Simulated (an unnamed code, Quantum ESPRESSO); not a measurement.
# Angle-resolved view of the (100) face of CsCl-type LaMg (slab La2Mg3), part 2 of 2

How far below the vacuum do the levels of the (100) face of CsCl-type LaMg (slab La2Mg3) lie, and where along the normal do they sit? Spin–orbit coupling is left out of the bands unless a step names it.

The unnamed code and Quantum ESPRESSO 7.5; DFT, LDA+U, plane-wave PAW, default files, scalar-relativistic.

So far, work function, upper face (eV): step 3 (relaxation) 3.58.

### Step 4. Bands by layer (continued)

Sums over each group's atoms; a table of it gives point samples, which can step over narrow peaks. The DOS of the group by E, zero at the Fermi level; 7 of 11 lines; values in states/eV:

```
E (eV)  layer 2: La 5d  other layers: La 5d  layer 1: Mg 3s  other layers: Mg 3s  layer 2: La 6s  other layers: La 6s  layer 3: Mg 3s
   -18               0                    0               0                    0               0                    0               0
   -17          0.0245               0.0245          0.0302               0.0302          0.0136               0.0136          0.0794
   -16          7.0e-6               7.0e-6               0                    0          2.8e-6               2.8e-6               0
   -15               0                    0               0                    0               0                    0               0
   -14               0                    0               0                    0               0                    0               0
   -13               0                    0               0                    0               0                    0               0
   -12               0                    0               0                    0               0                    0               0
   -11               0                    0               0                    0               0                    0               0
   -10               0                    0               0                    0               0                    0               0
    -9               0                    0               0                    0               0                    0               0
    -8               0                    0               0                    0               0                    0               0
    -7               0                    0               0                    0               0                    0               0
    -6               0                    0               0                    0               0                    0               0
    -5          3.2e-6               3.2e-6          8.5e-5               8.5e-5          3.5e-4               3.5e-4          2.0e-4
    -4         0.00487              0.00487          0.0579               0.0579           0.187                0.187           0.137
    -3           0.112                0.112           0.192                0.192           0.211                0.211           0.223
    -2           0.898                0.898           0.794                0.794           0.106                0.106           0.159
    -1           0.819                0.819           0.145                0.145           0.291                0.291          0.0857
     0            1.79                 1.79          0.0370               0.0370           0.124                0.124          0.0265
     1            1.16                 1.16           0.123                0.123          0.0514               0.0514          0.0256
     2            2.19                 2.19           0.401                0.401           0.229                0.229           0.198
     3            1.29                 1.29          0.0680               0.0680           0.118                0.118          0.0460
```

Simulated valence spectra by photon energy, shown to 13 eV, since a deeper line would dwarf them at some energies; the 100 % can be that line's tail at the edge; this run's widths, added to any smearing of the DOS itself: Gaussian 0.2 eV, Lorentzian 0.1 eV plus 0.08 an eV of depth. Table of intensity by binding energy, zero at the Fermi level; values in % of the maximum within 13 eV:

| binding energy (eV) | 21.2 eV | 150 eV | 600 eV | 1486.7 eV | 5950 eV |
| --- | --- | --- | --- | --- | --- |
| -1 | 1.15 | 1.73 | 1.50 | 1.64 | 2.42 |
| 0 | 47.3 | 46.7 | 47.1 | 47.1 | 46.7 |
| 1 | 33.9 | 39.1 | 36.3 | 36.9 | 42.3 |
| 2 | 32.4 | 63.3 | 41.0 | 40.0 | 44.0 |
| 3 | 10.0 | 28.4 | 16.2 | 16.3 | 24.2 |
| 4 | 1.43 | 9.30 | 4.44 | 4.91 | 10.7 |
| 5 | 0.439 | 2.38 | 1.47 | 1.82 | 4.10 |
| 6 | 0.228 | 1.51 | 1.10 | 1.49 | 3.59 |
| 7 | 0.144 | 1.46 | 1.12 | 1.60 | 4.03 |
| 8 | 0.100 | 1.62 | 1.28 | 1.87 | 4.84 |
| 9 | 0.0741 | 1.94 | 1.56 | 2.31 | 6.06 |
| 10 | 0.0570 | 2.47 | 2.00 | 2.99 | 7.92 |
| 11 | 0.0453 | 3.33 | 2.71 | 4.08 | 10.9 |
| 12 | - | 4.81 | 3.92 | 5.94 | 15.8 |

Maxima picked by a test of local sharpness, so broad peaks and shoulders can be missing; peaks within 0.45 eV of a curve's cut are left out. Valence peaks, by row:

```csv
photon energy (eV),binding energy (eV),height (% of the maximum within 13 eV),main shell,its share (%)
21.2,2.15,34.54,La 5d,94.82
21.2,0.3,100,La 5d,99.2
150,16.7,190.6,La 5p,99.06
150,2.25,74.86,Mg 3s,66.04
150,0.3,100,La 5d,50.22
600,16.7,155.8,La 5p,99.37
600,2.2,45.5,La 5d,64.85
600,0.3,100,La 5d,90.04
1487,16.7,236.6,La 5p,99.6
1487,2.2,44.11,La 5d,68.81
1487,0.3,100,La 5d,92.63
5950,16.7,634.4,La 5p,99.82
5950,2.25,49.61,La 5d,54.71
5950,0.3,100,La 5d,84.06
```

The planar mean, electrostatic potential oscillates, so the rows of the table below give means over windows of 2.34 Å about each position, cut where the curve ends. Its maxima inside the range that stand out by 2 % of the span (Å: eV): 7.9: -1.93, 10.2: -1.71, 11.7: -1.71, 14.0: -1.93. Its minima: 7.2: -5.54, 9.1: -8.80, 11.0: -5.37, 12.9: -8.80, 14.8: -5.54.

From the Fermi level. Table of planar mean, electrostatic potential by z; means over each step:

```
z (Å)  planar mean, electrostatic potential (eV)
 1.17                                       3.61
 3.51                                       3.59
 5.85                                       1.35
 8.19                                      -5.57
10.53                                      -4.00
12.87                                      -5.90
15.21                                      -1.35
17.55                                       3.49
19.89                                       3.61
```

Shapes are the site's partial DOS without matrix elements, which overweights lines from ligand s bands. The intensity, Mg L2,3 by emission energy less the core level's binding energy, zero at the Fermi level; read off at these points:

| emission energy less the core level's binding energy (eV) | intensity, Mg L2,3 (% of the unpolarised maximum) |
| --- | --- |
| -18.0 | 0.739 |
| -17.0 | 1.96 |
| -16.0 | 1.11 |
| -15.0 | 0.356 |
| -14.0 | 0.181 |
| -13.0 | 0.129 |
| -12.0 | 0.114 |
| -11.0 | 0.117 |
| -10.0 | 0.134 |
| -9.0 | 0.168 |
| -8.0 | 0.230 |
| -7.0 | 0.355 |
| -6.0 | 0.670 |
| -5.0 | 2.81 |
| -4.0 | 15.9 |
| -3.0 | 56.0 |
| -2.4 | 98.8 |
| -2.0 | 82.7 |
| -1.0 | 20.8 |
| 0.0 | 9.36 |
| 1.0 | 0.552 |

Sums over each group's atoms; left-over states aren't shared out by site. Site centres, by row:

| group | element | shell | occupied states | centre of occupied part (eV) | centre up to the window's top (eV) |
| --- | --- | --- | --- | --- | --- |
| layer 1 | Mg | 3s | 1.196 | -2.486 | -1.115 |
| layer 2 | La | 6s | 0.9639 | -2.479 | -1.061 |
| layer 2 | La | 5p | 5.894 | -16.69 | -16.69 |
| layer 2 | La | 5d | 3.038 | -1.248 | 0.5392 |
| layer 2 | La | 4f | 0.02575 | -1.462 | 2.176 |
| layer 3 | Mg | 3s | 0.9323 | -3.285 | -1.941 |
| other layers | La | 6s | 0.9639 | -2.479 | -1.061 |
| other layers | La | 5p | 5.894 | -16.69 | -16.69 |
| other layers | La | 5d | 3.038 | -1.248 | 0.5392 |
| other layers | La | 4f | 0.02575 | -1.462 | 2.176 |
| other layers | Mg | 3s | 1.196 | -2.486 | -1.115 |

Window up to 3.4 eV. Shell moments, by row:

| element | shell | occupied states an atom | centre of occupied part (eV) | rms width of occupied part (eV) | centre up to the window's top (eV) | rms width up to the window's top (eV) |
| --- | --- | --- | --- | --- | --- | --- |
| Mg | 3s | 1.108 | -2.71 | 2.463 | -1.331 | 2.959 |
| Mg | 3p* | 0.1308 | -0.6212 | 0.7004 | 1.707 | 1.243 |
| La | 6s | 0.9639 | -2.479 | 2.516 | -1.061 | 2.958 |
| La | 5p | 5.894 | -16.69 | 0.1966 | -16.69 | 0.1966 |
| La | 6p* | 0.2064 | -1.192 | 1.132 | 1.456 | 1.543 |
| La | 5d | 3.038 | -1.248 | 1.918 | 0.5392 | 1.944 |

Shapes are the site's partial DOS without matrix elements, which overweights lines from ligand s bands. Emission peaks, by row:

```csv
line,energy (eV),height (%)
"Mg L2,3",-2.35,100
```

The spectra weight each projected shell by its atomic cross section (Dirac–Hartree–Slater) and angular factor, for linear light with the analyser at 54.7° from the polarisation. Broadening, on top of any smearing of the DOS itself: a Gaussian of 0.2 eV and a Lorentzian of 0.1 eV plus 0.08 times the binding energy (full widths), Fermi edge at 300 K. Each atom is damped by exp[−depth/(λ cos θ)], θ = 60° from the normal, λ from the universal curve. Curves are cut 10 eV under the photon energy, above any shell that the free atom's threshold puts out of reach, or at the lower edge of the window: 11.2 eV at 21.2 eV, 18.9 eV at 150 eV, 18.9 eV at 600 eV, 18.9 eV at 1486.7 eV and 18.9 eV at 5950 eV. A star in tables and legends marks shells that hold the states left over by the projection (2.7 % of the filled ones), a stand-in for orbitals that the files don't project on. Dipole terms alone, which is rough above 3 keV; no background, satellites or final-state effects.

Share of each shell in the spectrum's area (%), by photon energy:

| shell | 21.2 eV | 150 eV | 600 eV | 1486.7 eV | 5950 eV |
| --- | --- | --- | --- | --- | --- |
| Mg 3s | 2.1 | 12.4 | 4.4 | 2.7 | 1.5 |
| La 6s | 0.2 | 2.0 | 1.3 | 1.3 | 2.1 |
| La 5p | 0.0 | 69.3 | 70.4 | 78.5 | 89.7 |
| La 5d | 97.3 | 10.3 | 22.8 | 17.2 | 6.6 |
| La 4f | 0.1 | 5.3 | 0.9 | 0.2 | 0.0 |

Regions along c: top from 12.4 to 18.8 Å, middle from 9.5 to 12.4 Å.

States with weight above 0.08 nearest the zero at M of the zone, within the window kept, -4.6 to 3.4 eV (levels that the program groups as degenerate share a row):

| E (eV) | weight, total | weight, top | weight, middle |
| --- | --- | --- | --- |
| -2.81 | 1.00 | 0.32 | 0.36 |
| -2.17 | 1.00 | 0.42 | 0.17 |
| -1.22 | 2.00 | 0.42 | 1.16 |
| -0.05 | 2.00 | 0.87 | 0.25 |
| 0.51 | 1.00 | 0.25 | 0.51 |
| 0.83 | 1.00 | 0.35 | 0.29 |
| 1.06 | 2.00 | 0.73 | 0.55 |
| 1.70 | 1.00 | 0.44 | 0.12 |
| 2.41 | 1.00 | 0.45 | 0.10 |
| 3.34 | 1.00 | 0.41 | 0.17 |

States with weight above 0.08 nearest the zero at Γ of the zone, within the window kept, -4.6 to 3.4 eV (levels that the program groups as degenerate share a row):

```
E (eV)  weight, total  weight, top  weight, middle
 -3.74           1.00         0.46            0.08
 -2.35           1.00         0.34            0.31
 -1.32           1.00         0.40            0.20
 -0.55           1.00         0.33            0.35
 -0.51           1.00         0.36            0.28
 -0.09           1.00         0.41            0.17
  1.50           2.00         0.46            1.07
  1.85           1.00         0.41            0.14
  2.21           1.00         0.42            0.09
  2.65           2.00         0.78            0.45
```

States with weight above 0.08 nearest the zero at X of the zone, within the window kept, -4.6 to 3.4 eV (levels that the program groups as degenerate share a row):

```csv
E (eV),"weight, total","weight, top","weight, middle"
-1.95,1.00,0.27,0.45
-1.87,1.00,0.41,0.19
-1.04,1.00,0.45,0.11
0.33,1.00,0.38,0.25
0.73,1.00,0.29,0.42
0.73,1.00,0.42,0.15
1.00,1.00,0.27,0.46
1.24,1.00,0.36,0.28
1.62,1.00,0.41,0.17
1.81,1.00,0.45,0.10
```

The largest force component on a free atom is 0.023 eV/Å, so the atoms are at rest for these settings too. The work function differs by 0.03 eV from that of the relaxation's coarser mesh, a measure of the mesh error. At the Fermi level the DOS is 4.40 states/eV a cell, and on the broadened curves La 5d holds 76 % of the total there.

### Step 5. The same cell in Quantum ESPRESSO

This step: DFT, LDA+U, plane waves, ultrasoft GBRV pseudopotentials, scalar-relativistic (Quantum ESPRESSO 7.5).

The main run's cell is run in Quantum ESPRESSO, with other potentials, to see which digits hang on the program.

File scf.in:

```
&control
  calculation = 'scf'
  prefix = 'pes'
  outdir = './tmp'
  pseudo_dir = './pp'
  tprnfor = .true.
/
&system
  ibrav = 0
  nat = 5
  ntyp = 2
  ecutwfc = 40.0
  ecutrho = 200.0
  occupations = 'smearing'
  nbnd = 37
  smearing = 'fd'
  degauss = 0.00367
/
&electrons
  conv_thr = 3e-08
  mixing_beta = 0.3
  electron_maxstep = 120
  mixing_mode = 'local-TF'
/
ATOMIC_SPECIES
Mg 24.3050 mg_lda_v1.4.uspp.F.UPF
La 138.9055 la_lda_v1.uspp.F.UPF
CELL_PARAMETERS angstrom
 3.965000000 0.000000000 0.000000000
 0.000000000 3.965000000 0.000000000
 0.000000000 0.000000000 21.930000000
ATOMIC_POSITIONS crystal
Mg 1.000000000 1.000000000 0.674738209
La 0.500000000 0.500000000 0.587155482
Mg 1.000000000 1.000000000 0.500000000
La 0.500000000 0.500000000 0.412844518
Mg 1.000000000 1.000000000 0.325261790
K_POINTS automatic
10 10 1 0 0 0
HUBBARD (ortho-atomic)
U La-4f 6
```

Command:

```bash
$ OMP_NUM_THREADS=1 mpirun -n 4 pw.x -nk 4 -in scf.in > scf.out
```

The run ended with an error.

The program's message: “Error in routine offset_atom_wfc (1): Hubbard manifold with zero occupations is not allowed”

### Step 6. Outcome

- work function: 3.61 eV
- states held at the top: -2.01 eV at X (48 % on each face)

What this shows: The Fermi level of the (100) face of CsCl-type LaMg (slab La2Mg3) lies 3.61 eV below the vacuum. 1 level of weight over 0.3 between −3.0 and 3.0 eV at the labelled points keeps to the outer layers (over 36 % in the top region, under 6 % in the middle), as surface states do (in so thin a slab a quantum-well level with a node in the middle can look the same); it lies at -2.01 eV (X). At 21.2 eV the valence spectrum has its highest listed peaks within 10.8 eV at 0.3 eV (La 5d) and 2.1 eV (La 5d). At 1486.7 eV the valence spectrum has its highest listed peaks within 13 eV at 0.3 eV (La 5d) and 2.2 eV (La 5d), and the deeper La 5p line at 16.7 eV is higher still (without the spin–orbit splitting that a measurement shows). The shell named is the one with most of the intensity, cross sections included, not always the one with most states there. Small or evenly spaced maxima in the DOS and spectra can be ripples of the k-mesh or the slab's few quantum-well levels. Spin–orbit coupling is left out, which matters for the heavy atoms here. The slab's own atoms span 7.7 Å, so bulk bands appear as a few quantum-well levels, and states of the two faces can mix.

[Logs are printed without paths, hosts, clocks, repeated set-up lines and the standing remarks that a program may print on its own settings, such as how far it seeks lower states.]

[Hosts, paths, dates, database ids (printed as entryN), source tags and the programs' standing remarks are cut or masked in the printed files.]

[Maps of the electrostatic potential energy from the unnamed code leave out the sawtooth potential of an applied field or a dipole correction, so their vacuum need not be flat; work functions include it.]
